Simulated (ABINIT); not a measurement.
# Beyond one shot: SnSe2 (P-3m1), part 2 of 3

Wanted: G0W0 and self-consistent gaps of SnSe2 (P-3m1), with the cost of the cycles.

ABINIT 10.8.3; PBE and many-body steps on it, plane waves. Known limits of the many-body steps: not at the basis limit; no spin-orbit coupling; coarse k mesh.

So far. Step 5 (evGW0, cycle 1): Against G0W0 in ABINIT (3×3×2 mesh, 237 bands, screening to 163.3 eV, Godby-Needs plasmon pole), the gap moves by +0.152 eV. This first cycle still uses the starting levels; it takes the full correction, at all points of the mesh, and its linearised value is 1.700 eV. Step 6 (evGW0, cycle 2): Against the cycle before, the gap moves by −0.089 eV.

### Step 7. evGW0, cycle 3

Level of this step: evGW0 on PBE, plane waves, norm-conserving pseudopotentials (ABINIT).

File run.abi:

```
acell 3*1.0 Angstrom
rprim 
  3.810999999987 0.000000000003 0.000000000000
  -1.905499999996 3.300422813810 0.000000000000
  0.000000000000 0.000000000000 6.136000000000
ntypat 2
znucl 50 34
natom 3
typat 1 2 2
xred 
  0.000000000000 0.000000000000 0.000000000000
  0.333333333333 0.666666666667 0.249000000000
  0.666666666667 0.333333333333 0.751000000000
pp_dirpath "pseudos"
pseudos "Sn.upf, Se.upf"
ecut 48
ngkpt 3 3 2
nshiftk 1
shiftk 0 0 0
kptopt 1
chksymbreak 0
istwfk *1
occopt 1
irdwfk 1
optdriver 4
nband 237
gwcalctyp 10
ecutsigx 48
symsigma 1
nkptgw 6
kptgw 
  0.0000000000 0.0000000000 0.0000000000
  0.3333333333 0.0000000000 0.0000000000
  0.3333333333 0.3333333333 0.0000000000
  0.0000000000 0.0000000000 0.5000000000
  0.3333333333 0.0000000000 0.5000000000
  0.3333333333 0.3333333333 0.5000000000
bdgw 
  30 39
  30 39
  30 39
  30 39
  30 39
  30 39
ecuteps 6
irdscr 1
ppmodel 1
irdqps 1
indata_prefix "in"
outdata_prefix "out"
tmpdata_prefix "tmp"
```

Run with:

```bash
$ OMP_NUM_THREADS=1 mpirun -n 8 abinit run.abi > log
```

What it wrote:

```text
.Version 10.8.3 of ABINIT. v10.8.2 released Aug 2026.

 Symmetries : space group P-3 m 1 (#164); Bravais hP (primitive hexag.)
[... echo of the input left out ...]
== DATASET  1 ==================================================================
-   mpi_nproc: 8, omp_nthreads: 1 (-1 if OMP is not activated)

--- !DatasetInfo
iteration_state: {dtset: 1, }
dimensions: {natom: 3, nkpt: 6, mband: 237, nsppol: 1, nspinor: 1, nspden: 1, mpw: 8305, }
cutoff_energies: {ecut:  48.0, pawecutdg:  -1.0, }
[...]
.  kptgw no:  4; Maximum DeltaE = (   0.003  -0.000) for band index:  7
.  kptgw no:  5; Maximum DeltaE = (  -0.005  -0.001) for band index: 10
.  kptgw no:  6; Maximum DeltaE = (   0.010  -0.007) for band index:  7

== END DATASET(S) ==============================================================
================================================================================

 -outvars: echo values of variables after computation  --------
           etotal      0.0000000000E+00
            nband         237
             nkpt           6
          spgroup         164
 [... the other variables as echoed above ...]

 Calculation completed.
```

Wall time 2.3 min (8 MPI ranks of Intel Xeon Platinum 8259CL at 2.50GHz (Skylake/Cascade Lake), shared host); peak memory 3.1 GiB; 18 min of CPU time.

This step gave:

```yaml
quasiparticle_gap_on_the_mesh: 1.773 eV
gap_of_the_density_functional_on_the_mesh: 1.100 eV
k_of_the_valence_top: 0, 0, 0
k_of_the_conduction_bottom: 0, 0, 0
least_direct_quasiparticle_gap_on_the_computed_points: 1.773 eV
```

Against the cycle before, the gap moves by +0.010 eV.

### Step 8. Screening, 3×3×2 mesh, 237 bands, screening to 163.3 eV

This step: RPA screening on PBE, plane waves, norm-conserving pseudopotentials.

File run.abi:

```
acell 3*1.0 Angstrom
rprim 
  3.810999999987 0.000000000003 0.000000000000
  -1.905499999996 3.300422813810 0.000000000000
  0.000000000000 0.000000000000 6.136000000000
ntypat 2
znucl 50 34
natom 3
typat 1 2 2
xred 
  0.000000000000 0.000000000000 0.000000000000
  0.333333333333 0.666666666667 0.249000000000
  0.666666666667 0.333333333333 0.751000000000
pp_dirpath "pseudos"
pseudos "Sn.upf, Se.upf"
ecut 48
ngkpt 3 3 2
nshiftk 1
shiftk 0 0 0
kptopt 1
chksymbreak 0
istwfk *1
occopt 1
irdwfk 1
optdriver 3
nband 237
ecuteps 6
inclvkb 2
awtr 1
symchi 1
gwcalctyp 10
mbpt_sciss 0.742 eV
nqptdm 1
qptdm 
  0 0 0
indata_prefix "in"
outdata_prefix "out"
tmpdata_prefix "tmp"
```

What it wrote:

```text
.Version 10.8.3 of ABINIT. v10.8.2 released Aug 2026.

 Symmetries : space group P-3 m 1 (#164); Bravais hP (primitive hexag.)
[... echo of the input left out ...]
== DATASET  1 ==================================================================
-   mpi_nproc: 8, omp_nthreads: 1 (-1 if OMP is not activated)

--- !DatasetInfo
iteration_state: {dtset: 1, }
dimensions: {natom: 3, nkpt: 6, mband: 237, nsppol: 1, nspinor: 1, nspden: 1, mpw: 8305, }
cutoff_energies: {ecut:  48.0, pawecutdg:  -1.0, }
electrons: {nelect:   7.00000000E+01, charge:   0.00000000E+00, occopt:   1.00000000E+00, tsmear:   1.00000000E-02, }

 SCREENING: Calculation of the susceptibility and dielectric matrices

 Based on a program developped by R.W. Godby, V. Olevano, G. Onida, and L. Reining.
 Incorporated in ABINIT by V. Olevano, G.-M. Rignanese, and M. Torrent.
.Using double precision arithmetic ; gwpc =  8

[... cell and pseudopotentials left out ...]
--------------------------------------------------------------------------------

 ==== K-mesh for the wavefunctions ====
 Number of points in the irreducible wedge :     6
[... list of points left out ...]
 Together with 12 symmetry operations and time-reversal symmetry
 yields    18 points in the full Brillouin Zone.

 ==== Q-mesh for the screening function ====
 Number of points in the irreducible wedge :     6
[... list of points left out ...]
 Together with 12 symmetry operations and time-reversal symmetry
 yields    18 points in the full Brillouin Zone.

 setmesh: FFT mesh size selected  =    27x   27x   50
          total number of points  =        36450

 vcoul_init : cutoff-mode = AUXILIARY_FUNCTION
 q-points for optical limit:   1
     1)      0.000010    0.000020    0.000030

 Dielectric matrix will be calculated only for some
 selected q points provided by the user through the input variables
 nqptdm and qptdm

- screening: taking advantage of time-reversal symmetry
- Maximum band index for partially occupied states nbvw = 35
- Remaining bands to be divided among processors   nbcw = 202
- Number of bands treated by each node ~25

 rdqps: reading QP wavefunctions of the previous step
        looking for file in_QPS
 file not found, 1st iteration initialized with KS eigenelements

 screening : performing a first self-consistency
 update of the energies in W by a scissor operator
 applying a scissor operator of [eV] :   0.742

 Number of electrons calculated from density =   70.0000; Expected =   70.0000
 average of density, n =  0.134403
 r_s =    1.2111
 omega_plasma =   35.3638 [eV]

 calculating chi0 at frequencies [eV] :
  1    0.000000E+00    0.000000E+00
  2    0.000000E+00    3.536384E+01

--------------------------------------------------------------------------------
  q-point number  1        q = ( 0.000000, 0.000000, 0.000000) [r.l.u.]
--------------------------------------------------------------------------------
[... chi0 elements left out ...]
 For q-point:  0.000010 0.000020 0.000030
  dielectric constant =  15.4113
  dielectric constant without local fields =  17.3558

  Average fulfillment of the sum rule on Im[epsilon] for q-point    1 :     52.62  [%]
[... wings left out ...]
== END DATASET(S) ==============================================================
================================================================================

 -outvars: echo values of variables after computation  --------
           etotal      0.0000000000E+00
            nband         237
             nkpt           6
          spgroup         164
 [... the other variables as echoed above ...]

 Calculation completed.
```

Run time: 33 s. Hardware: 8 MPI ranks; peak memory 2.9 GiB; 4.4 min of CPU time.

Numbers from this step:

```yaml
eps_infinity_with_local_fields_on_this_mesh_along_the_program_s_q_direction: 15.41
the_same_without_local_fields: 17.36
plasma_frequency: 35.36 eV
plane_waves_in_the_screening_matrix: 373
```

This screening uses the functional's bands under a rigid shift, the mean opening of the cycle before.

### Step 9. Screening, 3×3×2 mesh, 237 bands, screening to 163.3 eV

This step: RPA screening on PBE from quasiparticle energies, plane waves, norm-conserving pseudopotentials.

Changes to run.abi since step 8:

```diff
@@ -30,7 +30,11 @@
 symchi 1
+irdqps 1
 gwcalctyp 10
-mbpt_sciss 0.742 eV
-nqptdm 1
+nqptdm 5
 qptdm 
-  0 0 0
+  0.3333333333 0.0000000000 0.0000000000
+  0.3333333333 0.3333333333 0.0000000000
+  0.0000000000 0.0000000000 0.5000000000
+  0.3333333333 0.0000000000 0.5000000000
+  0.3333333333 0.3333333333 0.5000000000
 indata_prefix "in"
```

File mrgscr.stdin:

```
2
merged
q0_SCR
out_SCR
1
```

Run with:

```bash
$ OMP_NUM_THREADS=1 mpirun -n 8 abinit run.abi > log; mrgscr < mrgscr.stdin
```

What it wrote:

```text
.Version 10.8.3 of ABINIT. v10.8.2 released Aug 2026.

 Symmetries : space group P-3 m 1 (#164); Bravais hP (primitive hexag.)
[... echo of the input left out ...]
== DATASET  1 ==================================================================
-   mpi_nproc: 8, omp_nthreads: 1 (-1 if OMP is not activated)

--- !DatasetInfo
iteration_state: {dtset: 1, }
dimensions: {natom: 3, nkpt: 6, mband: 237, nsppol: 1, nspinor: 1, nspden: 1, mpw: 8305, }
cutoff_energies: {ecut:  48.0, pawecutdg:  -1.0, }
[...]
q-point number  1        q = ( 0.333333, 0.000000, 0.000000) [r.l.u.]
--------------------------------------------------------------------------------
[... chi0 elements left out ...]
  Average fulfillment of the sum rule on Im[epsilon] for q-point    2 :     55.33  [%]

--------------------------------------------------------------------------------
  q-point number  2        q = ( 0.333333, 0.333333, 0.000000) [r.l.u.]
--------------------------------------------------------------------------------
[... chi0 elements left out ...]
  Average fulfillment of the sum rule on Im[epsilon] for q-point    3 :     53.69  [%]

 [... 3 further q-points ...]
```

Run time: 63 s. Hardware: 8 MPI ranks; peak memory 2.6 GiB.

Numbers from this step:

```
plasma frequency                    : 35.36 eV
plane waves in the screening matrix : 373
```

This screening reads the quasiparticle levels of the cycle before.

### Step 10. evGW, cycle 1

This step: evGW on PBE, plane waves, norm-conserving pseudopotentials.

Changes to run.abi since step 9:

```diff
@@ -24,12 +24,10 @@
 irdwfk 1
-optdriver 3
+optdriver 4
 nband 237
-ecuteps 6
-inclvkb 2
-awtr 1
-symchi 1
-irdqps 1
 gwcalctyp 10
-nqptdm 5
-qptdm 
+ecutsigx 48
+symsigma 1
+nkptgw 6
+kptgw 
+  0.0000000000 0.0000000000 0.0000000000
   0.3333333333 0.0000000000 0.0000000000
@@ -39,2 +37,13 @@
   0.3333333333 0.3333333333 0.5000000000
+bdgw 
+  30 39
+  30 39
+  30 39
+  30 39
+  30 39
+  30 39
+ecuteps 6
+irdscr 1
+ppmodel 1
+irdqps 1
 indata_prefix "in"
```

Run with:

```bash
$ OMP_NUM_THREADS=1 mpirun -n 8 abinit run.abi > log
```

What it wrote:

```text
.Version 10.8.3 of ABINIT. v10.8.2 released Aug 2026.

 Symmetries : space group P-3 m 1 (#164); Bravais hP (primitive hexag.)
[... echo of the input left out ...]
== DATASET  1 ==================================================================
-   mpi_nproc: 8, omp_nthreads: 1 (-1 if OMP is not activated)

--- !DatasetInfo
iteration_state: {dtset: 1, }
dimensions: {natom: 3, nkpt: 6, mband: 237, nsppol: 1, nspinor: 1, nspden: 1, mpw: 8305, }
cutoff_energies: {ecut:  48.0, pawecutdg:  -1.0, }
[...]
.  kptgw no:  4; Maximum DeltaE = (  -0.052   0.000) for band index:  1
.  kptgw no:  5; Maximum DeltaE = (  -0.071  -0.003) for band index:  1
.  kptgw no:  6; Maximum DeltaE = (  -0.066  -0.002) for band index:  1

== END DATASET(S) ==============================================================
================================================================================

 -outvars: echo values of variables after computation  --------
           etotal      0.0000000000E+00
            nband         237
             nkpt           6
          spgroup         164
 [... the other variables as echoed above ...]

 Calculation completed.
```

The job ended after 2.3 min (8 MPI ranks; peak memory 3.1 GiB; 19 min of CPU time).

Numbers from this step:

- quasiparticle gap on the mesh: 1.875 eV
- gap of the density functional on the mesh: 1.100 eV
- k of the valence top: 0, 0, 0
- k of the conduction bottom: 0, 0, 0
- least direct quasiparticle gap on the computed points: 1.875 eV

Against G0W0 in ABINIT (3×3×2 mesh, 237 bands, screening to 163.3 eV, Godby-Needs plasmon pole), the gap moves by +0.175 eV.

### Step 11. Screening, 3×3×2 mesh, 237 bands, screening to 163.3 eV

This step: RPA screening on PBE, plane waves, norm-conserving pseudopotentials.

File run.abi:

```
acell 3*1.0 Angstrom
rprim 
  3.810999999987 0.000000000003 0.000000000000
  -1.905499999996 3.300422813810 0.000000000000
  0.000000000000 0.000000000000 6.136000000000
ntypat 2
znucl 50 34
natom 3
typat 1 2 2
xred 
  0.000000000000 0.000000000000 0.000000000000
  0.333333333333 0.666666666667 0.249000000000
  0.666666666667 0.333333333333 0.751000000000
pp_dirpath "pseudos"
pseudos "Sn.upf, Se.upf"
ecut 48
ngkpt 3 3 2
nshiftk 1
shiftk 0 0 0
kptopt 1
chksymbreak 0
istwfk *1
occopt 1
irdwfk 1
optdriver 3
nband 237
ecuteps 6
inclvkb 2
awtr 1
symchi 1
gwcalctyp 10
mbpt_sciss 0.848 eV
nqptdm 1
qptdm 
  0 0 0
indata_prefix "in"
outdata_prefix "out"
tmpdata_prefix "tmp"
```

What it wrote:

```text
.Version 10.8.3 of ABINIT. v10.8.2 released Aug 2026.

 Symmetries : space group P-3 m 1 (#164); Bravais hP (primitive hexag.)
[... echo of the input left out ...]
== DATASET  1 ==================================================================
-   mpi_nproc: 8, omp_nthreads: 1 (-1 if OMP is not activated)

--- !DatasetInfo
iteration_state: {dtset: 1, }
dimensions: {natom: 3, nkpt: 6, mband: 237, nsppol: 1, nspinor: 1, nspden: 1, mpw: 8305, }
cutoff_energies: {ecut:  48.0, pawecutdg:  -1.0, }
[...]
[... chi0 elements left out ...]
 For q-point:  0.000010 0.000020 0.000030
  dielectric constant =  14.9933
  dielectric constant without local fields =  16.8647

  Average fulfillment of the sum rule on Im[epsilon] for q-point    1 :     52.76  [%]
[... wings left out ...]
== END DATASET(S) ==============================================================
================================================================================

 -outvars: echo values of variables after computation  --------
           etotal      0.0000000000E+00
            nband         237
             nkpt           6
          spgroup         164
 [... the other variables as echoed above ...]

 Calculation completed.
```

Run time: 33 s. Hardware: 8 MPI ranks; peak memory 2.8 GiB.

This step gave:

```
ε∞ with local fields, on this mesh, along the program's q direction : 14.99
the same without local fields                                       : 16.86
plasma frequency                                                    : 35.36 eV
plane waves in the screening matrix                                 : 373
```

This screening uses the functional's bands under a rigid shift, the mean opening of the cycle before.

[end of part 2 of 3]

[Paths, hosts, dates, memory and timing lines, banners, echoed tables and standing remarks are left out of the program output.]

[Logs are printed without paths, hosts, clocks, repeated set-up lines and the standing remarks that a program may print on its own settings, such as how far it seeks lower states.]

[Runs of the session that timed out or met a known fault of the program may be left out.]

[Hosts, paths, dates, database ids (printed as entryN), source tags and the programs' standing remarks are cut or masked in the printed files.]

[G0W0 gaps are taken among the corrected bands and points alone; a level outside them can change the order at an edge.]

[Where the unnamed code stands beside ABINIT at settings called matched, ABINIT's density can come from a denser mesh and the files from another edition; pairs whose starting gaps differed by over 0.03 eV were left out, so agreement reads better than it is.]
